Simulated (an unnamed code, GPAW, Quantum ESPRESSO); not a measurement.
# GaN: valence-band photoemission, part 7 of 9

What would valence photoemission of GaN look like, and what sets its shape?

unnamed code, Quantum ESPRESSO 7.5 and GPAW 26.7.0; DFT, PBEsol, plane-wave PAW, default files, scalar-relativistic (the session's first sound run).

So far. Step 5 (The same cell in Quantum ESPRESSO): At this level the gap is 1.68 eV on the k-mesh of the self-consistent run, which can miss the band edges. Step 8 (Quantum ESPRESSO: bands): The path shows a direct gap of 1.68 eV (valence top at Γ, conduction bottom at Γ).

## Step 9: GPAW, plane waves

This step: DFT, PBEsol, PAW datasets of GPAW, plane waves, scalar-relativistic (GPAW 26.7.0).

GPAW, with its own PAW datasets and plane waves, is a further check on the main run's cell.

run.py reads:

```python
import json
import numpy as np
from ase import Atoms
from ase.parallel import paropen
from gpaw import GPAW, PW, FermiDirac, Mixer, MixerDif, setup_paths

setup_paths.insert(0, '.')
atoms = Atoms(['Ga', 'N'],
              cell=[[0.0, 2.253501, 2.253501], [2.253501, 0.0, 2.253501], [2.253501, 2.253501, 0.0]],
              scaled_positions=[[0.0, 0.0, 0.0], [0.25, 0.25, 0.25]],
              pbc=(True, True, True))
params = dict(mode=PW(500),
              xc='PBEsol',
              kpts={'size': (10, 10, 10), 'gamma': True},
              occupations=FermiDirac(0.02),
              nbands=-8,
              maxiter=200,
              txt='gs.txt')
atoms.calc = calc = GPAW(**params)
atoms.get_potential_energy()
ef = calc.get_fermi_level()
nk, ns = len(calc.get_ibz_k_points()), calc.get_number_of_spins()
out = dict(free=atoms.get_potential_energy(force_consistent=True), ef=ef, nel=calc.get_number_of_electrons(), cell=atoms.cell[:], frac=atoms.get_scaled_positions(wrap=False),
           eig=[[calc.get_eigenvalues(k, s) for k in range(nk)] for s in range(ns)], forces=atoms.get_forces(apply_constraint=False))
dense = calc.fixed_density(kpts={'size': (16, 16, 16), 'gamma': True}, txt='dos.txt')
out['eig_dense'] = [[dense.get_eigenvalues(k, s) for k in range(len(dense.get_ibz_k_points()))] for s in range(ns)]
dos = dense.dos(shift_fermi_level=False)
e = ef + np.arange(-36, 12, 0.05)
out['e'], out['dos'] = e - ef, dos.raw_dos(e, width=0.1)
kpts = [[0.0, 0.0, 0.0], [-0.033333, -0.033333, 0.0], [-0.066667, -0.066667, 0.0], [-0.1, -0.1, 0.0], ..., [-0.5, -0.5, 0.0]]  # list cut here
bands = calc.fixed_density(kpts=kpts, symmetry='off', txt='bands.txt', convergence={'bands': -2})
out['band_e'] = [[bands.get_eigenvalues(k, s) for k in range(len(kpts))] for s in range(ns)]
with paropen('out.json', 'w') as f:
    json.dump(out, f, default=lambda a: a.tolist())
```

On the command line:

```console
gpaw-setup -f PBEsol Ga > setup.log
gpaw-setup -f PBEsol N > setup.log
OMP_NUM_THREADS=1 mpirun -n 4 gpaw python run.py > run.log
```

Output:

```text
__  _  _
 | _ |_)|_||  |
 |__||  | ||/\| - 26.7.0

units:  Angstrom and eV
cores:  4
OpenMP: True

Versions:

Paths:

Git-hashes:

OMP_NUM_THREADS: 1

Environment variables:
  GPAW_CPUPY:          False
  GPAW_DEBUG:          False
  GPAW_MPI_BACKEND:    cgpaw
  GPAW_MPI_OPTIONS:    None
  GPAW_NO_C_EXTENSION: False
  GPAW_NO_GPU_MPI:     False
  GPAW_TRACE:          False
  GPAW_USE_GPUS:       False

Input parameters:
  mode=PW(ecut=500.0),
  kpts=MonkhorstPack(size=(10, 10, 10), gamma=True),
  maxiter=200,
  nbands=-8,
  occupations=Occupations(name='fermi-dirac', width=0.02, fixmagmom=False),
  xc=XC(name='PBEsol')

Diagonalizing LCAO Hamiltonian
Converting LCAO to pw mode

           N
       Ga

Atoms  # Å, Bohr magnetons
|   | symbol |        x |        y |        z |    initial magnetic moments |
|---|--------|----------|----------|----------|-----------------------------|
| 0 |     Ga | 0.000000 | 0.000000 | 0.000000 | ( 0.0000,  0.0000,  0.0000) |
| 1 |      N | 1.126750 | 1.126750 | 1.126750 | ( 0.0000,  0.0000,  0.0000) |

Unit cell  # Å
| periodic |        x |        y |        z |  lengths |    angles |
|----------|----------|----------|----------|----------|-----------|
|      yes | 0.000000 | 2.253501 | 2.253501 | 3.186932 | 60.000000 |
|      yes | 2.253501 | 0.000000 | 2.253501 | 3.186932 | 60.000000 |
|      yes | 2.253501 | 2.253501 | 0.000000 | 3.186932 | 60.000000 |

Number of symmetries: 24
Symmetry operations  # r_c * U_cc + t_c -> r_c
|    | kind |            matrix            |
|----|------|------------------------------|
|  0 |  E   |  1, 0, 0,  0, 1, 0,  0, 0, 1 |
|  1 |  σ   |  1, 0, 0,  0, 0, 1,  0, 1, 0 |
|  2 |  σ   |  1, 0,-1,  0, 1,-1,  0, 0,-1 |
|  3 |  C3  |  1, 0,-1,  0, 0,-1,  0, 1,-1 |
|  4 |  C3  |  1,-1, 0,  0,-1, 1,  0,-1, 0 |
|  5 |  σ   |  1,-1, 0,  0,-1, 0,  0,-1, 1 |
|  6 |  σ   |  0, 1, 0,  1, 0, 0,  0, 0, 1 |
|  7 |  C3  |  0, 1, 0,  0, 0, 1,  1, 0, 0 |
|  8 |  C2  |  0, 1,-1,  1, 0,-1,  0, 0,-1 |
|  9 |  S4  |  0, 1,-1,  0, 0,-1,  1, 0,-1 |
| 10 |  C3  |  0, 0, 1,  1, 0, 0,  0, 1, 0 |
| 11 |  σ   |  0, 0, 1,  0, 1, 0,  1, 0, 0 |
| 12 |  S4  |  0, 0,-1,  1, 0,-1,  0, 1,-1 |
| 13 |  C3  |  0, 0,-1,  0, 1,-1,  1, 0,-1 |
| 14 |  S4  |  0,-1, 1,  1,-1, 0,  0,-1, 0 |
| 15 |  C2  |  0,-1, 1,  0,-1, 0,  1,-1, 0 |
| 16 |  C3  |  0,-1, 0,  1,-1, 0,  0,-1, 1 |
| 17 |  S4  |  0,-1, 0,  0,-1, 1,  1,-1, 0 |
| 18 |  S4  | -1, 1, 0, -1, 0, 1, -1, 0, 0 |
| 19 |  C3  | -1, 1, 0, -1, 0, 0, -1, 0, 1 |
| 20 |  C3  | -1, 0, 1, -1, 1, 0, -1, 0, 0 |
| 21 |  S4  | -1, 0, 1, -1, 0, 0, -1, 1, 0 |
| 22 |  σ   | -1, 0, 0, -1, 1, 0, -1, 0, 1 |
| 23 |  C2  | -1, 0, 0, -1, 0, 1, -1, 1, 0 |

BZ-sampling:
  Number of BZ points: 1000
  Number of IBZ points: 47

  Monkhorst-Pack size: [10, 10, 10]
  Monkhorst-Pack shift: [0.05, 0.05, 0.05]

K-points  # in reciprocal-cell coordinates
|     |                                coordinates |     weight |
|-----|--------------------------------------------|------------|
|   0 | (  0.00000000,   0.00000000,   0.00000000) | 0.00100000 |
|   1 | (  0.10000000,   0.10000000,   0.00000000) | 0.00600000 |
|   2 | (  0.10000000,   0.10000000,   0.10000000) | 0.00800000 |
|   3 | (  0.20000000,   0.10000000,   0.10000000) | 0.01200000 |
|   4 | (  0.20000000,   0.20000000,   0.00000000) | 0.00600000 |
|   5 | (  0.20000000,   0.20000000,   0.10000000) | 0.02400000 |
|   6 | (  0.20000000,   0.20000000,   0.20000000) | 0.00800000 |
|   7 | (  0.30000000,   0.20000000,   0.10000000) | 0.02400000 |
|   8 | (  0.30000000,   0.20000000,   0.20000000) | 0.02400000 |
|   9 | (  0.30000000,   0.30000000,   0.00000000) | 0.00600000 |
| ... |                                            |            |
|  46 | (  0.50000000,   0.50000000,   0.50000000) | 0.00400000 |

Plane wave coefficients: 592
Cutoff: 500.0 eV

Spin-components: 1 (collinear spins)
Bands:           12
Projectors:      10
Spin-degeneracy: 2
Datatype:        complex128

  Storage: CPU
  Wave functions: 5_062_464 bytes (1_265_616 per core)
  Projectors: 8_859_312 bytes (2_214_828 per core)

Parallelization:
  kpt:    4
  domain: 1
  band:   1

Density:
  Valence electrons: 8.0
  Components: 1
  Grid points: [18 18 18]
  Charge: 0.0  # |e|

Potential:
  Grid points: [18 18 18]

species:
  Ga:
    name:    Gallium
    Z:       31.0
    valence: 3
    core:    28
    charge:  0.0  # [|e|]
    compensation charges:
      type: gauss
      rc: 0.37  # [Å]
      lmax: 2
    cutoffs:
      filter: 2.06  # [Å]
      core: 4.17  # [Å]
    projectors
    | kind |    occ | energy [eV] | rcut [Å] |
    |------|--------|-------------|----------|
    |   4s |  2.000 |      -8.959 |    1.164 |
    |   4p |  1.000 |      -2.572 |    1.164 |
    |    s |        |      18.252 |    1.164 |
    |    p |        |      24.640 |    1.164 |
    |    d |        |       0.000 |    1.164 |

    Using partial waves for Ga as LCAO basis

  N:
    name:    Nitrogen
    Z:       7.0
    valence: 5
    core:    2
    charge:  0.0  # [|e|]
    compensation charges:
      type: gauss
      rc: 0.18  # [Å]
      lmax: 2
    cutoffs:
      filter: 1.11  # [Å]
      core: 0.96  # [Å]
    projectors
    | kind |    occ | energy [eV] | rcut [Å] |
    |------|--------|-------------|----------|
    |   2s |  2.000 |     -18.455 |    0.603 |
    |   2p |  3.000 |      -7.035 |    0.529 |
    |    s |        |       8.756 |    0.603 |
    |    p |        |      20.177 |    0.529 |
    |    d |        |       0.000 |    0.577 |

    Using partial waves for N as LCAO basis

Reference energy: -54320.405483  # eV

eigensolver:
  PPCG
  Converge bands: occupied
  niter=2

density mixing:
  MSR1-Mixer
  Pratt-step length: 0.05
  Maximum mixing coefficient: 0.75
  Old densities: 10
  SVD Regularization: 0.005
  Good broyden scale: 1.0
  Trust region scale: 1.0
  Backstep threshold: 4.0
  History deletion threshold: 6.0
  Fourier metric: weight=20.0, sigma=0.015

occupation numbers:
  Fermi-Dirac:
    width: 0.0200  # eV

poisson solver:
  ecut: 4000.0  # eV

xc functional:
  name: PBEsol with 2 nearest neighbor stencil

convergence criteria:
- Maximum [total energy] change in last 3 cyles: 0.0005 eV / valence electron
- Maximum integral of absolute [dens]ity change: 0.0001 electrons / valence electron
- Maximum integral of absolute [eigenst]ate change: 4e-08 eV^2 / valence electron
maximum number of iterations: 200

SCF iterations
|iter     |      energy | eigst |  dens |
|---------|-------------|-------|-------|
|iter:   1|  -13.939602 | -0.36 |       |
|iter:   2|  -13.538181 | -2.22 | -0.59 |
|iter:   3|  -12.426569 | -0.90 | -0.65 |
|iter:   4|  -12.418933 | -3.40 | -1.32 |
|iter:   5|  -12.417248 | -3.60 | -1.60 |
|iter:   6|  -12.417274c| -5.74 | -2.85 |
|iter:   7|  -12.417283c| -6.50 | -3.20 |
|iter:   8|  -12.417283c| -7.75c| -4.51c|

Converged in 8 steps
Energy contributions relative to reference atoms: (reference = -54320.405483)

Energy contributions:
  Kinetic:          30.305759
  Coulomb:         -25.962984
  Zero:             -0.006474
  External:          0.000000
  Xc:              -16.753584
  Entropy:          -0.000000
  Spinorbit:         0.000000
  ----------------------------
  Free energy:     -12.417283
  Extrapolated:    -12.417283

dipole moment: (-12.631428, -12.631428, -12.631428)  # |e|*Ang

Fermi level: 6.717
Eigenvalues  # (at kpt = [0.000, 0.000, 0.000])
| band index |      eig [eV] | occ [0-2] |
|------------|---------------|-----------|
|          0 |        -9.668 |     2.000 |
|          1 |         6.316 |     2.000 |
|          2 |         6.316 |     2.000 |
|          3 |         6.316 |     2.000 |
|          4 |         7.977 |     0.000 |
|          5 |        16.563 |     0.000 |
|          6 |        16.563 |     0.000 |
|          7 |        16.563 |     0.000 |
|          8 |        23.746 |     0.000 |
|          9 |        24.566 |     0.000 |
|         10 |        24.581 |     0.000 |
|         11 |        24.623 |     0.000 |

Gap: 1.661 eV
Transition (v -> c):
  (s=0, k=0, n=3, [0.00, 0.00, 0.00]) -> (s=0, k=0, n=4, [0.00, 0.00, 0.00])
No difference between direct/indirect transitions

Forces  # eV/Ang
|       x |        y |       z |
|---------|----------|---------|
| 0.00000 | -0.00000 | 0.00000 |  # Ga   0
| 0.00000 |  0.00000 | 0.00000 |  # N    1

  Forces: 0.011  #

Max RSS: 196.484  # MiB
```

This step gave:

| Quantity | Value |
| --- | --- |
| free energy | -12.42 eV |
| Fermi energy | 6.717 eV |
| gap on the path | 1.661 eV |
| least direct gap on the path | 1.661 eV |
| gap from the DOS mesh | 1.661 eV |

Electronic bands along the path, in eV, zero at the valence-band maximum; v1 is the highest filled band, c1 the lowest empty one:

```
          point     v3     v2     v1    c1
              Γ   0.00   0.00   0.00  1.66
0.47 of the way  -3.37  -1.39  -1.39  4.48
              X  -6.28  -2.72  -2.72  3.19
0.47 of the way  -6.17  -3.33  -2.60  3.74
              U  -5.92  -4.37  -2.20  4.89
      jump to K  -5.92  -4.37  -2.20  4.89
0.47 of the way  -4.66  -2.43  -0.65  5.46
              Γ   0.00   0.00   0.00  1.66
0.47 of the way  -3.72  -0.49  -0.49  3.91
              L  -7.10  -0.99  -0.99  4.58
0.47 of the way  -6.55  -2.91  -1.71  6.45
              W  -5.73  -3.87  -3.68  6.17
0.47 of the way  -6.02  -3.31  -3.29  4.62
              X  -6.28  -2.72  -2.72  3.19
```

The electronic bands as a text plot (rows in eV):

```
    6.4 |                   +++                       +++++
    5.9 |                  +   +                     +     +
    5.3 |                 +     +                  ++       +
    4.7 |     ++         +       +             ++++          +
    4.1 |       ++      +         +         +++               +
    3.6 |   ++    ++  ++           +      ++                   +
    3.0 |  +        ++              +                           +
    2.4 | +                          +  ++
    1.8 |+                            ++
    1.3 |
    0.7 |
    0.1 |**                        *******
   -0.5 |****                   ***** *** ****
   -1.0 |  * *               ***  *  *   *    *******
   -1.6 |   * **           **    *  *              ***
   -2.2 |    *  ***     ***     *  *      *           **
   -2.8 |          *****       *  *                  *  *      **
   -3.4 |     *        *      *  *         *          ** * ****
   -3.9 |      *        *   **              *           *****
   -4.5 |       *        ***    *
   -5.1 |        **            *             *
   -5.7 |                 *****               *         *****
   -6.2 |          *******                     *      **     ****
   -6.8 |                                       ******
         Γ           X  U|K            Γ         L        W     X
```

The DOS has structure finer than the step of the table below, so its rows give means over 0.5 eV, whole bins alone (the curve runs from -17.1 to 7.9 eV). Peaks (eV: height): -13.00: 1.53, -5.90: 2.16, -3.70: 1.08, -2.50: 1.41, -2.20: 1.56, -1.80: 1.43, 7.60: 2.11.

DOS against E, zero at the valence-band maximum; means over each step:

```
E (eV)  DOS (states/eV/cell)
 -16.5                     0
 -16.0                0.0445
 -15.5                 0.200
 -15.0                 0.313
 -14.5                 0.450
 -14.0                 0.723
 -13.5                  1.17
 -13.0                  1.09
 -12.5                0.0126
 -12.0                     0
 -11.5                     0
 -11.0                     0
 -10.5                     0
 -10.0                     0
  -9.5                     0
  -9.0                     0
  -8.5                     0
  -8.0                     0
  -7.5                3.5e-4
  -7.0                 0.151
  -6.5                 0.512
  -6.0                  1.55
  -5.5                 0.654
  -5.0                 0.335
  -4.5                 0.356
  -4.0                 0.766
  -3.5                 0.798
  -3.0                  1.02
  -2.5                  1.30
  -2.0                  1.33
  -1.5                  1.33
  -1.0                  1.17
  -0.5                 0.600
   0.0                 0.128
   0.5                     0
   1.0                     0
   1.5                7.0e-4
   2.0                0.0104
   2.5                0.0191
   3.0                0.0446
   3.5                 0.161
   4.0                 0.311
   4.5                 0.616
   5.0                 0.789
   5.5                 0.795
   6.0                 0.745
   6.5                 0.501
   7.0                 0.472
   7.5                  1.54
```

(Part 7 of 9 ends here.)

[Logs are printed without paths, hosts, clocks, repeated set-up lines and the standing remarks that a program may print on its own settings, such as how far it seeks lower states.]

[Hosts, paths, dates, database ids (printed as entryN), source tags and the programs' standing remarks are cut or masked in the printed files.]

[Maps of the electrostatic potential energy from the unnamed code leave out the sawtooth potential of an applied field or a dipole correction, so their vacuum need not be flat; work functions include it.]

[Peak lists hold at most the 14 tallest peaks of each spectrum; further lines can be left out.]
